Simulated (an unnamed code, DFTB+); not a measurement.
# Ionic dielectric constant of MgAl₂C₂ along the c axis from formal and Born charges

## Problem

The static dielectric constant of a semiconductor sets how strongly its charged donors and defects are screened. Part of it comes from ions that shift in the field, and it is tempting to estimate this part by giving each ion its formal charge. MgAl₂C₂ (space group P-3m1, five atoms in the cell) is a good place to test that habit, because its Al–C bonds are partly covalent.

For a field along c, symmetry leaves two polar optical modes. Their frequencies and eigenvectors were computed with the PBEsol density functional, as were the Born effective charges, which give the dipole made by a small shift of each atom. Starting structures for one or more of the runs came from the Crystallography Open Database.

| quantity | symbol | value | unit | origin |
| --- | --- | --- | --- | --- |
| volume of the primitive cell | Ω | 56.969 | Å³ | computed [1] |
| electronic dielectric constant along this axis | ε_∞ | 8.947 | – | computed [1] |
| transverse frequency of polar mode 1 | ω_1 | 286.6 | cm⁻¹ | computed [1] |
| transverse frequency of polar mode 2 | ω_2 | 482.1 | cm⁻¹ | computed [1] |

[1] Computed: unnamed code, DFT PBEsol, scalar-relativistic, plane waves, PAW.

Constants: e = 1.6022×10⁻¹⁹ C; u = 1.6605×10⁻²⁷ kg; e^2/4πε_0 = 14.4 eV Å; c = 2.9979×10⁸ m/s.

Atoms of the cell: mass (tabulated), formal charge (formal valence), Born charge along the axis, and the component along the axis of each mode's unit eigenvector of the mass-weighted matrix (computed: unnamed code, DFT PBEsol, scalar-relativistic, plane waves, PAW):

| atom | mass (u) | formal charge | Born charge | e, mode 1 | e, mode 2 |
| --- | --- | --- | --- | --- | --- |
| Mg | 24.30 | 2 | 2.787 | 0.688 | −0.538 |
| Al | 26.98 | 3 | 1.997 | 0.016 | 0.486 |
| Al | 26.98 | 3 | 1.997 | 0.016 | 0.486 |
| C | 12.01 | −4 | −3.390 | −0.513 | −0.346 |
| C | 12.01 | −4 | −3.390 | −0.513 | −0.346 |

(a) Derive the contribution of a polar mode to the static dielectric constant.

(b) Evaluate the ionic part with formal charges: Mg²⁺, Al³⁺, C⁴⁻.

(c) Repeat this with the Born charges, and find the static dielectric constant.

(d) Compare both ionic parts with the relaxed-ion response of the full calculation, and trace their difference to the modes and atoms.

## How a static field displaces a polar mode

Let atom i, of mass Mᵢ, shift by sᵢ along c. For small shifts the dipole is linear in them, Σᵢ Zᵢ e sᵢ. In mode j the shifts are

sᵢ = eᵢⱼ Qⱼ/√Mᵢ

where eᵢⱼ is the eigenvector component, e without indices is the elementary charge, and Qⱼ is the mode's amplitude. The mode therefore carries the charge

pⱼ = Σᵢ Zᵢ eᵢⱼ/√Mᵢ

in units of e/√u. In the harmonic approximation, a macroscopic field E adds a constant force to the oscillator:

d²Qⱼ/dt² = −ωⱼ² Qⱼ + e pⱼ E

The frequency here is the transverse one, since it belongs to restoring forces at fixed macroscopic field. At rest, Qⱼ = e pⱼ E/ωⱼ². Summing the dipoles, and dividing by the cell volume Ω and by ε₀E, gives

Δε = (e²/ε₀Ω) Σⱼ pⱼ²/ωⱼ²

The charges must sum to zero over the cell, or a rigid translation would make a dipole. The formal charges do so exactly, the Born charges to within 0.001.

With frequencies as wavenumbers in cm⁻¹, volume in Å³ and masses in u, the constants combine into

K = e²/[ε₀ u Å³ (2πc)²]

K = 4π × 14.4 × 1.6022×10⁻¹⁹ / [1.6605×10⁻²⁷ × 10⁻²⁰ × (2π × 2.9979×10⁸ × 100)²]

K = 4.9210×10⁷ cm⁻² Å³ u/e²

The factor 1.6022×10⁻¹⁹ turns eV into J, 10⁻²⁰ turns Å² into m², and 100 turns the speed of light into cm/s. Then

K/Ω = 4.9210×10⁷/56.969 = 8.638×10⁵ cm⁻² u/e²

## Rigid ions with formal charges

A point ion that moves rigidly carries its static charge with it, so Z is the formal charge. The two Al atoms move alike, as do the two C atoms:

p₁ᶠ = 2 × 0.688/√24.30 + 2 × 3 × 0.016/√26.98 + 2 × 4 × 0.513/√12.01 = 1.48 e/√u

p₂ᶠ = −2 × 0.538/√24.30 + 2 × 3 × 0.486/√26.98 + 2 × 4 × 0.346/√12.01 = 1.14 e/√u

The ionic part is

Δεᶠ = 8.638×10⁵ × (1.48²/286.6² + 1.14²/482.1²)

Δεᶠ = 8.638×10⁵ × (2.667×10⁻⁵ + 5.592×10⁻⁶) = 27.9

## Charges that respond to the motion

Born charges include the charge that flows along bonds as they stretch and the deformation of the electron clouds. With the same eigenvectors,

p₁ᵇ = 2.787 × 0.688/√24.30 + 2 × 1.997 × 0.016/√26.98 + 2 × 3.390 × 0.513/√12.01 = 1.40 e/√u

p₂ᵇ = −2.787 × 0.538/√24.30 + 2 × 1.997 × 0.486/√26.98 + 2 × 3.390 × 0.346/√12.01 = 0.746 e/√u

Hence

Δεᵇ = 8.638×10⁵ × (1.40²/286.6² + 0.746²/482.1²)

Δεᵇ = 8.638×10⁵ × (2.386×10⁻⁵ + 2.394×10⁻⁶) = 22.7

Adding the electronic part gives the static constant:

εₛ = ε∞ + Δεᵇ = 8.947 + 22.7 = 31.6

## Where the formal charges go wrong

| quantity | estimate | reference | unit | estimate less reference |
| --- | --- | --- | --- | --- |
| ionic part with formal charges, against the relaxed-ion response of the full calculation | 27.9 | 22.8 (a) | – | +5.10 (+22 %) |
| ionic part with Born charges, against the same | 22.7 | 22.8 (a) | – | −0.10 (−0.4 %) |

(a) Full calculation, as in [1].

The Born-charge result agrees with the full calculation within rounding. This checks the hand working only, because the program evaluates the same sum from the same quantities. The formal-charge result is 22 % too high, and since frequencies and eigenvectors are shared, the charges alone are responsible.

The error is not a uniform excess of charge. Al and C have Born charges smaller in size than their formal ones, but Mg has a larger one. A static charge on Mg below its formal value could not produce that, so electrons must redistribute as the atoms move.

In mode 1, Mg moves against C while Al almost rests. The larger charge of Mg offsets much of the loss on C, and p₁ falls by only 0.08 e/√u. In mode 2, Al moves against both Mg and C, so the Mg dipole opposes the other two. A larger Mg charge and smaller Al and C charges now all lower the total, and p₂ falls by about 0.39 e/√u. As a result the weaker mode accounts for slightly more than half of the difference between the two estimates. No single scaling of the formal charges would correct both modes.

## What limits the accuracy

The runs behind the computed values (settings):

| task | program | k mesh | q mesh or supercell | cutoff | occupations | volume an atom (Å³) | gap on the mesh (eV) |
| --- | --- | --- | --- | --- | --- | --- | --- |
| phonons by linear response | unnamed code | 9×9×4 | 3×3×2 | 420 eV | fixed | 11.394 | 1.75 |

For the formal-charge estimate the limit is the charge itself, which enters squared. With Born charges it is mainly ω₁, because mode 1 supplies about nine tenths of Δεᵇ and its part goes as 1/ω₁². PBEsol frequencies are commonly wrong by a few percent; an error of 3 % in ω₁ would move Δεᵇ by about 5 %, or roughly 1. A frequency that is too low makes the result too high.

The k mesh matters less: the response to a field was computed on a denser mesh than the one listed, which leaves an uncertainty of only about 0.02 e in the Born charges, roughly 1 % or less. An error of 1 % common to all of them would change Δεᵇ by 2 %. The total εₛ carries a further doubt from ε∞, which functionals of this kind tend to overestimate, often by about a tenth, again roughly 1.

Holding the cell fixed costs nothing in linear response, since the crystal has inversion symmetry and is not piezoelectric. The static lattice does leave out the shift of the mode frequencies by zero-point and thermal motion.

For MgAl₂C₂ along c, then, the ionic part is 27.9 with formal charges and 22.7 with Born charges. Formal charges give the right size, but their error is larger than the likely error from ω₁.

Measured cost of this study's runs, whether or not they are used above (MgAl2C2, 5 atoms), all on 2 threads of Intel Xeon Platinum 8488C (Sapphire Rapids), shared host:

| program | run | level | k-mesh | cutoff | q-mesh | runs | wall time |
| --- | --- | --- | --- | --- | --- | --- | --- |
| unnamed code | cell relaxation | PBEsol | 6×6×4 | 420 eV | – | 1 | 5.9 s |
| unnamed code | cell relaxation | PBEsol | 9×9×4 | 420 eV | – | 2 | 5.3 to 5.5 s each |
| unnamed code | DFPT phonons | PBEsol | 9×9×4 | 420 eV | 3×3×2 | 1 | 4.8 min |
